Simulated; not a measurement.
# What HCl (I4/mmm) distorts into, part 2 of 2

Which phase does HCl (I4/mmm) fall into along its unstable mode, and how much energy does it gain?

DFT PBEsol, scalar-relativistic, plane waves, PAW.

So far, highest frequency on the path or at a solved wavevector (cm⁻¹): step 2 (phonons on a q mesh) 1945. Also lowest frequency on the path (cm⁻¹): step 2 -1974.

The database entry behind the starting cell is an old determination (1933), so it need not match the best structure at ambient conditions.

### Step 6. Relaxation from the frozen mode

Starting from the lowest point found, all atoms and the cell are let go, so that strain and other modes of the same symmetry can join in.

File input.yaml:

```yaml
crystal:
  lattice:
    - [-3.067055031, 0.0, 0.0]
    - [-1.5335275155, 0.0, 3.7677657129]
    - [0.0, 7.5352019263, 0.0]
  atoms:
    - { symbol: H, position: [0.5717300465, 0.0, 0.5] }
    - { symbol: H, position: [0.9282699535, 0.0, 0.0] }
    - { symbol: Cl, position: [-0.0020416589, 1.0, 0.5] }
    - { symbol: Cl, position: [0.5020416589, 0.0, 0.0] }
kpoints:
  mp_grid: { grid: [8, 8, 4] }
hamiltonian:
  xc: pbesol
scf:
  occupations: { method: fixed }
output:
  forces: true
  stress: true
  eigenvalues: true
relax:
  adjacent_minimum: "off"
  f_tol: 0.002
  max_steps: 120
  cell: { stress_tol: 0.03 }
```

Command:

```
dft run input.yaml --threads 4 --pin off --max-ram 7168MiB --backend cpu --events-out ev --progress --plain --runs-dir out
```

Numbers of over 12 decimals in the logs are rounded to 6 here.

Log:

```text
[...]
Crystal: 4 atoms, lattice volume = 87.076 Å³
Basis set: ecut = 420 eV, 1669 PW (Γ), exchange–correlation on 48×60×108 points (8 copies of the dense FFT grid, shifted against one another)
Bands: 12, of which v1, the nominal top of the filled ones, is band 8 counted from 1 (7 counted from 0)
Symmetry: 8 space group operations
[...]
k-points: 63 of 256
[...]
SCF iter   1: F=—  HF=-2154.110733 eV  |F-HF|=—  |Δ(HF+E_count)|=         —  Δρ=4.18e-3  dr2=1.03e-2  ethr=1.77e-3  ⟨swp⟩=4.8  Hψ=4281  notcnv=0  defer=96
[...]
SCF iter   6: F=-2154.109376 eV  HF=-2154.109376 eV  |F-HF|=8.62e-10  |Δ(HF+E_count)|=   9.64e-8  Δρ=2.17e-6  dr2=3.38e-9  ethr=5.41e-10  ⟨swp⟩=6.1  Hψ=4787  notcnv=0
SCF 1 converged in 6 iterations: F = -2154.109376 eV  dr2 = 3.38e-9
[...]
relax step   1: F+E_penalty+E_count = -2154.10937621 eV  Δ(F+E_penalty+E_count) = +0.000e0 eV  max|allowed force component| = 1.608e-2 eV/Å  Δτ_max = 0.0000 Å  P = +3.857 GPa  Ω = 87.076 Å³  (6 SCF iters, dr2 threshold 1.00e-7 eV, accepted)
Crystal: 4 atoms, lattice volume = 91.027 Å³
Basis set: ecut = 420 eV, 1793 PW (Γ), exchange–correlation on 48×60×108 points (8 copies of the dense FFT grid, shifted against one another)
[...]
iter 1 solved again at ethr=9.94e-5 eV; its pass at ethr=3.10e-3 eV (dr2=1.59e-2 eV) is discarded
[...]
SCF iter   5: F=-2154.314200 eV  HF=-2154.314200 eV  |F-HF|=4.55e-10  |Δ(HF+E_count)|=   1.08e-6  Δρ=5.06e-6  dr2=1.43e-8  ethr=2.50e-9  ⟨swp⟩=7.5  Hψ=5117  notcnv=0
SCF 2 converged in 5 iterations: F = -2154.314200 eV  dr2 = 1.43e-8
[...]
relax step   2: F+E_penalty+E_count = -2154.31420024 eV  Δ(F+E_penalty+E_count) = -2.048e-1 eV  max|allowed force component| = 4.292e-1 eV/Å  Δτ_max = 0.0352 Å  P = +1.422 GPa  Ω = 91.027 Å³  energy of the carried Pulay correction = -1.163e-3 eV  (5 SCF iters, dr2 threshold 4.00e-7 eV, accepted)
Crystal: 4 atoms, lattice volume = 95.091 Å³
Basis set: ecut = 420 eV, 1861 PW (Γ), exchange–correlation on 48×60×108 points (8 copies of the dense FFT grid, shifted against one another)
[...]
SCF iter   5: F=-2154.445364 eV  HF=-2154.445364 eV  |F-HF|=2.00e-7  |Δ(HF+E_count)|=   2.04e-7  Δρ=1.65e-5  dr2=2.65e-7  ethr=2.50e-9  ⟨swp⟩=8.2  Hψ=5458  notcnv=0
SCF 3 converged in 5 iterations: F = -2154.445364 eV  dr2 = 2.65e-7
relax step   3: F+E_penalty+E_count = -2154.44536369 eV  Δ(F+E_penalty+E_count) = -1.312e-1 eV  max|allowed force component| = 3.167e-1 eV/Å  Δτ_max = 0.0340 Å  P = +0.620 GPa  Ω = 95.091 Å³  energy of the carried Pulay correction = -2.307e-3 eV  (5 SCF iters, dr2 threshold 4.00e-7 eV, accepted)
[... from here on, the SCF cycles and remarks between the steps are left out ...]
relax step   4: F+E_penalty+E_count = -2154.51396460 eV  Δ(F+E_penalty+E_count) = -6.860e-2 eV  max|allowed force component| = 2.047e-1 eV/Å  Δτ_max = 0.0441 Å  P = +0.814 GPa  Ω = 98.792 Å³  energy of the carried Pulay correction = -3.306e-3 eV  (5 SCF iters, dr2 threshold 4.00e-7 eV, accepted)
relax step   5: F+E_penalty+E_count = -2154.54255061 eV  Δ(F+E_penalty+E_count) = -2.859e-2 eV  max|allowed force component| = 3.771e-1 eV/Å  Δτ_max = 0.1040 Å  P = +0.752 GPa  Ω = 100.980 Å³  energy of the carried Pulay correction = -3.878e-3 eV  (6 SCF iters, dr2 threshold 4.00e-7 eV, accepted)
relax step   6: F+E_penalty+E_count = -2154.56696837 eV  Δ(F+E_penalty+E_count) = -2.442e-2 eV  max|allowed force component| = 7.324e-2 eV/Å  Δτ_max = 0.0483 Å  P = +0.137 GPa  Ω = 101.606 Å³  energy of the carried Pulay correction = -4.039e-3 eV  (5 SCF iters, dr2 threshold 4.00e-7 eV, accepted)
relax step   7: F+E_penalty+E_count = -2154.57880391 eV  Δ(F+E_penalty+E_count) = -1.184e-2 eV  max|allowed force component| = 1.198e-1 eV/Å  Δτ_max = 0.0204 Å  P = +0.051 GPa  Ω = 100.715 Å³  energy of the carried Pulay correction = -3.809e-3 eV  (5 SCF iters, dr2 threshold 4.00e-7 eV, accepted)
relax step   8: F+E_penalty+E_count = -2154.58793479 eV  Δ(F+E_penalty+E_count) = -9.131e-3 eV  max|allowed force component| = 2.459e-3 eV/Å  Δτ_max = 0.0356 Å  P = -0.236 GPa  Ω = 97.396 Å³  energy of the carried Pulay correction = -2.934e-3 eV  (5 SCF iters, dr2 threshold 4.00e-7 eV, accepted)
relax step   9: F+E_penalty+E_count = -2154.59500093 eV  Δ(F+E_penalty+E_count) = -7.066e-3 eV  max|allowed force component| = 6.399e-2 eV/Å  Δτ_max = 0.0524 Å  P = -0.231 GPa  Ω = 91.853 Å³  energy of the carried Pulay correction = -1.400e-3 eV  (6 SCF iters, dr2 threshold 1.50e-7 eV, accepted)
relax step  10: F+E_penalty+E_count = -2154.60125207 eV  Δ(F+E_penalty+E_count) = -6.251e-3 eV  max|allowed force component| = 1.850e-1 eV/Å  Δτ_max = 0.0197 Å  P = -0.507 GPa  Ω = 83.595 Å³  energy of the carried Pulay correction = +1.070e-3 eV  (5 SCF iters, dr2 threshold 2.56e-7 eV, accepted)
relax step  11: F+E_penalty+E_count = -2154.60221139 eV  Δ(F+E_penalty+E_count) = -9.593e-4 eV  max|allowed force component| = 1.680e-1 eV/Å  Δτ_max = 0.0676 Å  P = -0.346 GPa  Ω = 82.763 Å³  energy of the carried Pulay correction = +1.332e-3 eV  (5 SCF iters, dr2 threshold 4.00e-7 eV, accepted)
relax step  12: F+E_penalty+E_count = -2154.60589540 eV  Δ(F+E_penalty+E_count) = -3.684e-3 eV  max|allowed force component| = 4.384e-3 eV/Å  Δτ_max = 0.0435 Å  P = +0.001 GPa  Ω = 82.176 Å³  energy of the carried Pulay correction = +1.518e-3 eV  (5 SCF iters, dr2 threshold 4.00e-7 eV, accepted)
relax step  13: F+E_penalty+E_count = -2154.60592213 eV  Δ(F+E_penalty+E_count) = -2.673e-5 eV  max|allowed force component| = 1.395e-3 eV/Å  Δτ_max = 0.0074 Å  P = +0.001 GPa  Ω = 82.342 Å³  energy of the carried Pulay correction = +1.465e-3 eV  (6 SCF iters, dr2 threshold 1.20e-9 eV, accepted)
relax step  14: F+E_penalty+E_count = -2154.60575990 eV  Δ(F+E_penalty+E_count) = +1.622e-4 eV  max|allowed force component| = 3.815e-4 eV/Å  Δτ_max = 0.0037 Å  P = -0.005 GPa  Ω = 82.884 Å³  energy of the carried Pulay correction = +1.293e-3 eV  (7 SCF iters, accepted)
relax step  15: F+E_penalty+E_count = -2154.60584430 eV  Δ(F+E_penalty+E_count) = -8.440e-5 eV  max|allowed force component| = 7.144e-4 eV/Å  Δτ_max = 0.0006 Å  P = -0.000 GPa  Ω = 82.639 Å³  energy of the carried Pulay correction = +1.371e-3 eV  (6 SCF iters, accepted)
[...]
relax step  29: F+E_penalty+E_count = -2154.71706165 eV  Δ(F+E_penalty+E_count) = -1.035e-4 eV  max|allowed force component| = 1.482e-2 eV/Å  Δτ_max = 0.0051 Å  P = -0.019 GPa  Ω = 82.515 Å³  energy of the carried Pulay correction = +1.476e-3 eV  (5 SCF iters, dr2 threshold 3.81e-8 eV, accepted)
relax step  30: F+E_penalty+E_count = -2154.71716573 eV  Δ(F+E_penalty+E_count) = -1.041e-4 eV  max|allowed force component| = 2.565e-3 eV/Å  Δτ_max = 0.0033 Å  P = -0.000 GPa  Ω = 82.330 Å³  energy of the carried Pulay correction = +1.550e-3 eV  (5 SCF iters, dr2 threshold 1.37e-8 eV, accepted)
relax step  31: F+E_penalty+E_count = -2154.71713583 eV  Δ(F+E_penalty+E_count) = +2.990e-5 eV  max|allowed force component| = 1.511e-3 eV/Å  Δτ_max = 0.0044 Å  P = -0.006 GPa  Ω = 82.446 Å³  energy of the carried Pulay correction = +1.507e-3 eV  (6 SCF iters, dr2 threshold 4.11e-10 eV, accepted)
relax step  32: F+E_penalty+E_count = -2154.71713906 eV  Δ(F+E_penalty+E_count) = -3.230e-6 eV  max|allowed force component| = 3.676e-3 eV/Å  Δτ_max = 0.0028 Å  P = -0.005 GPa  Ω = 82.424 Å³  energy of the carried Pulay correction = +1.507e-3 eV  (7 SCF iters, accepted)
relax step  33: F+E_penalty+E_count = -2154.71713772 eV  Δ(F+E_penalty+E_count) = +1.342e-6 eV  max|allowed force component| = 1.072e-3 eV/Å  Δτ_max = 0.0002 Å  P = -0.001 GPa  Ω = 82.432 Å³  energy of the carried Pulay correction = +1.505e-3 eV  (4 SCF iters, dr2 threshold 8.44e-10 eV, accepted)
relax step  34: F+E_penalty+E_count = -2154.72822628 eV  Δ(F+E_penalty+E_count) = -1.109e-2 eV  max|allowed force component| = 3.861e-2 eV/Å  Δτ_max = 0.0000 Å  P = +0.090 GPa  Ω = 82.432 Å³  stress off target by 2.19e-1 GPa  SCF on the basis re-selected at this cell (its energy is not comparable with the rows above)  (7 SCF iters)
relax step  35: F+E_penalty+E_count = -2154.73541557 eV  Δ(F+E_penalty+E_count) = -7.189e-3 eV  max|allowed force component| = 7.802e-3 eV/Å  Δτ_max = 0.0421 Å  P = +0.179 GPa  Ω = 82.538 Å³  energy of the carried Pulay correction = +1.053e-4 eV  (6 SCF iters, dr2 threshold 1.20e-7 eV, accepted)
relax step  36: F+E_penalty+E_count = -2154.74068057 eV  Δ(F+E_penalty+E_count) = -5.265e-3 eV  max|allowed force component| = 6.413e-2 eV/Å  Δτ_max = 0.0496 Å  P = +0.216 GPa  Ω = 83.341 Å³  energy of the carried Pulay correction = -1.699e-5 eV  (6 SCF iters, dr2 threshold 4.00e-7 eV, accepted)
relax step  37: F+E_penalty+E_count = -2154.74300885 eV  Δ(F+E_penalty+E_count) = -2.328e-3 eV  max|allowed force component| = 4.630e-2 eV/Å  Δτ_max = 0.0550 Å  P = +0.122 GPa  Ω = 83.934 Å³  energy of the carried Pulay correction = -7.498e-5 eV  (6 SCF iters, dr2 threshold 4.00e-7 eV, accepted)
relax step  38: F+E_penalty+E_count = -2154.74280500 eV  Δ(F+E_penalty+E_count) = +2.038e-4 eV  max|allowed force component| = 2.178e-2 eV/Å  Δτ_max = 0.0151 Å  P = -0.057 GPa  Ω = 85.137 Å³  energy of the carried Pulay correction = -4.263e-4 eV  (5 SCF iters, dr2 threshold 2.28e-7 eV, accepted)
relax step  39: F+E_penalty+E_count = -2154.74302260 eV  Δ(F+E_penalty+E_count) = -2.176e-4 eV  max|allowed force component| = 4.991e-4 eV/Å  Δτ_max = 0.0084 Å  P = -0.002 GPa  Ω = 84.735 Å³  energy of the carried Pulay correction = -3.051e-4 eV  (6 SCF iters, dr2 threshold 4.58e-8 eV, accepted)
relax step  40: F+E_penalty+E_count = -2154.74557283 eV  Δ(F+E_penalty+E_count) = -2.550e-3 eV  max|allowed force component| = 1.160e-3 eV/Å  Δτ_max = 0.0000 Å  P = +0.017 GPa  Ω = 84.735 Å³  stress off target by 5.51e-2 GPa  SCF on the basis re-selected at this cell (its energy is not comparable with the rows above)  (6 SCF iters)
relax step  41: F+E_penalty+E_count = -2154.74582091 eV  Δ(F+E_penalty+E_count) = -2.481e-4 eV  max|allowed force component| = 9.766e-3 eV/Å  Δτ_max = 0.0041 Å  P = +0.033 GPa  Ω = 84.662 Å³  energy of the carried Pulay correction = +5.543e-5 eV  (6 SCF iters, dr2 threshold 7.58e-9 eV, accepted)
relax step  42: F+E_penalty+E_count = -2154.74579614 eV  Δ(F+E_penalty+E_count) = +2.477e-5 eV  max|allowed force component| = 5.070e-3 eV/Å  Δτ_max = 0.0108 Å  P = +0.001 GPa  Ω = 84.987 Å³  energy of the carried Pulay correction = -4.711e-5 eV  (6 SCF iters, dr2 threshold 5.96e-9 eV, accepted)
relax step  43: F+E_penalty+E_count = -2154.74576815 eV  Δ(F+E_penalty+E_count) = +2.799e-5 eV  max|allowed force component| = 6.892e-3 eV/Å  Δτ_max = 0.0010 Å  P = +0.016 GPa  Ω = 85.139 Å³  energy of the carried Pulay correction = -9.576e-5 eV  (5 SCF iters, dr2 threshold 3.86e-9 eV, accepted)
relax step  44: F+E_penalty+E_count = -2154.74571985 eV  Δ(F+E_penalty+E_count) = +4.830e-5 eV  max|allowed force component| = 1.283e-2 eV/Å  Δτ_max = 0.0050 Å  P = +0.023 GPa  Ω = 85.414 Å³  energy of the carried Pulay correction = -1.900e-4 eV  (6 SCF iters, dr2 threshold 2.97e-9 eV, accepted)
relax step  45: F+E_penalty+E_count = -2154.74566688 eV  Δ(F+E_penalty+E_count) = +5.298e-5 eV  max|allowed force component| = 9.411e-3 eV/Å  Δτ_max = 0.0002 Å  P = +0.014 GPa  Ω = 85.647 Å³  energy of the carried Pulay correction = -2.657e-4 eV  (4 SCF iters, dr2 threshold 1.03e-8 eV, accepted)
relax step  46: F+E_penalty+E_count = -2154.74566043 eV  Δ(F+E_penalty+E_count) = +6.451e-6 eV  max|allowed force component| = 3.054e-4 eV/Å  Δτ_max = 0.0007 Å  P = -0.002 GPa  Ω = 85.679 Å³  energy of the carried Pulay correction = -2.778e-4 eV  (4 SCF iters, dr2 threshold 5.54e-9 eV, accepted)
[...]
SCF iter   5: F=-2154.745983 eV  HF=-2154.745983 eV  |F-HF|=4.91e-11  |Δ(HF+E_count)|=  4.87e-10  Δρ=7.82e-8  dr2=1.88e-12  ethr=1.00e-12  ⟨swp⟩=9.2  Hψ=5023  notcnv=0
SCF 47 converged in 5 iterations: F = -2154.745983 eV  dr2 = 1.88e-12
relax step  47: F+E_penalty+E_count = -2154.74598260 eV  Δ(F+E_penalty+E_count) = -3.222e-4 eV  max|allowed force component| = 5.329e-4 eV/Å  Δτ_max = 0.0000 Å  P = -0.002 GPa  Ω = 85.679 Å³  stress off target by 7.24e-3 GPa  SCF on the basis re-selected at this cell (its energy is not comparable with the rows above)  (5 SCF iters)
[...]
SCF converged after 5 iterations
Free energy (F): -2154.745983 eV
[...]
Internal energy: -2154.745983 eV  (E = F + TS)
E sigma→0 (E₀):  -2154.745983 eV
Fermi energy:    -2.114961 eV
[...]
--- Forces (eV/Å), atoms counted from 1 ---
  atom   1  H     -0.00053294     0.00000000     0.00000000
  atom   2  H      0.00053294     0.00000000     0.00000000
  atom   3  Cl     0.00050427     0.00000000     0.00000000
  atom   4  Cl    -0.00050427     0.00000000     0.00000000
  max |Σ_I F_I| component: 3.25e-19 eV/Å
--- Stress (GPa, compression-positive) ---
       -0.006393       0.000000       0.000000
        0.000000       0.007240       0.000000
        0.000000       0.000000      -0.007035
  P = ⅓ Tr σ = -0.0021 GPa (-0.021 kbar)
--- Band table (eV; the first three rows and the last of 63) ---
  k-point 0: bands = [... 4 lower, -3.6824, -2.2912, -2.1923, -2.1150, 3.1641, 3.8184, 6.8680, 8.3861]
  k-point 1: bands = [... 4 lower, -3.5102, -2.5379, -2.1809, -2.1263, 3.3662, 3.8030, 6.9547, 8.1775]
  k-point 2: bands = [... 4 lower, -3.0591, -3.0591, -2.1536, -2.1536, 3.6783, 3.6783, 7.3843, 7.3843]
  k-point 62: bands = [... 4 lower, -2.7623, -2.7623, -2.6280, -2.6280, 5.2254, 5.2254, 6.5406, 6.5406]
--- Relaxed structure (43 steps of the walk, 43 accepted, 4 SCFs on fresh bases) ---
  F+E_penalty+E_count = -2154.74598260 eV   max|allowed force component| = 5.329e-4 eV/Å   (the final SCF, on the basis selected at the relaxed cell)
  cell:  # Å, volume = 85.6791 Å³
    - [-5.798847, 0, 0]
    - [-2.899423, -1.0758012939566477e-16, 2.131544]
    - [0, 6.931689, -2.1515085066950167e-16]
  atoms:
    - { symbol: H, position: [0.689284, 0, 0.5] }
    - { symbol: H, position: [0.810716, 0, 0] }
    - { symbol: Cl, position: [-0.085819, 1.0, 0.5] }
    - { symbol: Cl, position: [0.585819, 0, 0] }
```

It took 45 s on 4 threads of Arm Neoverse V2, shared host; peak memory 0.4 GiB.

Relaxation path (22 of 47):

```csv
step,energy less that of the first step (eV),largest force component (eV/Å),pressure (GPa),volume (Å³)
1,0.0000,0.0161,3.86,87.08
3,-0.3360,0.3167,0.62,95.09
5,-0.4332,0.3771,0.75,100.98
8,-0.4786,0.0025,-0.24,97.40
10,-0.4919,0.1850,-0.51,83.59
12,-0.4965,0.0044,0.00,82.18
14,-0.4964,0.0004,0.00,82.88
16*,-0.5217,0.0939,0.20,82.64
19,-0.5700,0.0372,0.23,83.35
21,-0.5945,0.0964,-0.05,81.63
23,-0.6035,0.0356,0.13,79.96
25,-0.6040,0.0105,-0.08,83.47
27,-0.6056,0.0124,-0.07,83.04
29,-0.6077,0.0148,-0.02,82.51
32,-0.6078,0.0037,-0.01,82.42
34*,-0.6189,0.0386,0.09,82.43
36,-0.6313,0.0641,0.22,83.34
38,-0.6334,0.0218,-0.06,85.14
40*,-0.6362,0.0012,0.02,84.74
43,-0.6364,0.0069,0.02,85.14
45,-0.6363,0.0094,0.01,85.65
47*,-0.6366,0.0005,0.00,85.68
```

Relaxation steps marked * repeat the geometry before them on a plane-wave basis chosen anew for their cell, so energy and pressure can jump there. Other such steps can lie between the rows shown.

Forces are held to the 8 operations that the run works with; a distortion that breaks them can't arise in this run.

```csv
cell as run,before,after,change
a (Å),3.067,5.799,+89.1 %
b (Å),4.068,3.599,-11.5 %
c (Å),7.535,6.932,-8.0 %
γ (°),67.85,36.32,-46.5 %
volume (Å³/atom),21.77,21.42,-1.6 %
```

The atoms that moved most (Å, as changes of fractional coordinates times the final cell):

```csv
atom,dx,dy,dz,length
H1,-0.682,0.000,0.000,0.682
H2,0.682,0.000,0.000,0.682
Cl4,-0.486,0.000,0.000,0.486
Cl3,0.486,0.000,0.000,0.486
```

The relaxed structure:

```cif
data_structure
_symmetry_space_group_name_H-M 'P 1'
_symmetry_Int_Tables_number 1
_cell_length_a 5.7988
_cell_length_b 3.5986
_cell_length_c 6.9317
_cell_angle_alpha 90.000
_cell_angle_beta 90.000
_cell_angle_gamma 36.322
_cell_volume 85.68
loop_
_atom_site_label
_atom_site_type_symbol
_atom_site_fract_x
_atom_site_fract_y
_atom_site_fract_z
_atom_site_occupancy
H1 H 0.68928 0.00000 0.50000 1
H2 H 0.81072 0.00000 0.00000 1
Cl3 Cl 0.91418 0.00000 0.50000 1
Cl4 Cl 0.58582 0.00000 0.00000 1
```

Numbers from this step:

```yaml
pressure: -0.002063 GPa
gap_on_the_k_mesh: 5.279 eV
volume_per_atom: 21.42 Å³
```

The distorted start has space group Cmcm; the relaxation ends in Cmcm.

### Step 7. The new phase in its own primitive cell

The relaxed structure is symmetrised, reduced to its primitive cell and relaxed tightly, as its phonons need.

File input.yaml:

```yaml
crystal:
  lattice:
    - [2.1315440166, -2.8994234084, 0.0]
    - [2.1315440166, 2.8994234084, 0.0]
    - [0.0, 0.0, 6.931689064]
  atoms:
    - { symbol: H, position: [0.0607160365, 0.9392839635, 0.25] }
    - { symbol: H, position: [0.9392839635, 0.0607160365, 0.75] }
    - { symbol: Cl, position: [0.8358190878, 0.1641809122, 0.25] }
    - { symbol: Cl, position: [0.1641809122, 0.8358190878, 0.75] }
kpoints:
  mp_grid: { grid: [6, 6, 4] }
hamiltonian:
  xc: pbesol
scf:
  occupations: { method: fixed }
output:
  forces: true
  stress: true
  eigenvalues: true
relax:
  adjacent_minimum: "off"
  f_tol: 0.001
  max_steps: 60
  cell: { stress_tol: 0.01 }
```

Log:

```text
[...]
Crystal: 4 atoms, lattice volume = 85.679 Å³
Basis set: ecut = 420 eV, 1649 PW (Γ), exchange–correlation on 50×50×96 points (8 copies of the dense FFT grid, shifted against one another)
Bands: 12, of which v1, the nominal top of the filled ones, is band 8 counted from 1 (7 counted from 0)
Symmetry: 8 space group operations
[...]
k-points: 39 of 144
[...]
cell:  # Å, volume = 85.6791 Å³
    - [2.1315440166, -2.8994234084, 0.0]
    - [2.1315440166, 2.8994234084, 0.0]
    - [0.0, 0.0, 6.931689064]
  atoms:
    - { symbol: H, position: [0.060716, 0.9392839635, 0.250000] }
    - { symbol: H, position: [0.9392839635, 0.060716, 0.750000] }
    - { symbol: Cl, position: [0.8358190878, 0.164181, 0.250000] }
    - { symbol: Cl, position: [0.164181, 0.8358190878, 0.750000] }
[key lines of the parts left out:]
SCF converged after 5 iterations
Free energy (F): -2154.745914 eV
Fermi energy:    -2.114904 eV
P = ⅓ Tr σ = -0.0014 GPa (-0.014 kbar)
```

It took 1.3 s on 4 threads; peak memory 0.36 GiB; 4.5 s of CPU time.

Little changed from the start: no atom moved by 0.005 Å and no cell edge by 0.1 %.

A gap read on the k-mesh alone can miss the band edges.

Numbers from this step:

- pressure: -0.001427 GPa
- direct gap on mesh: 5.279 eV

The largest force component left is 0.78 meV/Å and the pressure is -0.001 GPa, within the tolerances set. The cell now holds 21.42 Å³/atom.

### Step 8. What came out

| Quantity | Value |
| --- | --- |
| unstable mode of the parent | q = (-0.5, 0, -0.5), 1974i cm⁻¹ |
| depth at the lowest point sampled | 76.3 meV/atom |
| largest atomic shift at that point | 0.22 Å |
| space group reached (within 0.01 Å) | Cmcm |
| energy gained over the parent (first relaxation, on the mesh of the frozen mode) | 235 meV/atom |
| volume per atom, phase reached | 21.4 Å³ |
| gap on the k-mesh, phase reached | 5.28 eV |

Along this mode the structure falls into Cmcm, 235 meV/atom below the parent. At the parent's cell the well is 76.35 meV/atom deep on the steps tried, with its lowest point at a shift of 0.22 Å. Relaxing atoms and cell changes the gain by +159.15 meV/atom against the lowest step (energies at zero smearing). Most of the total comes from this relaxation. The modes of the phase reached were not computed on this path. Each path keeps the symmetry of its pattern, so a lower phase may lie along a pattern not tried. The q mesh stands for a supercell only 6.1 Å across, so branches between the solved wavevectors are rough. Molecules or layers are held here by dispersion, which a functional without a dispersion term lacks, so the volume and the soft modes are poorly fixed (LDA binds such crystals far too tightly, GGAs too loosely). The relaxed cell left the space group of the starting entry, even within 0.1 Å, so it may not be the phase that the entry, or a measurement on it, describes.

[Logs are printed without paths, hosts, clocks, repeated set-up lines and the standing remarks that a program may print on its own settings, such as how far it seeks lower states.]

[Hosts, paths, dates, database ids (printed as entryN), source tags and the programs' standing remarks are cut or masked in the printed files.]
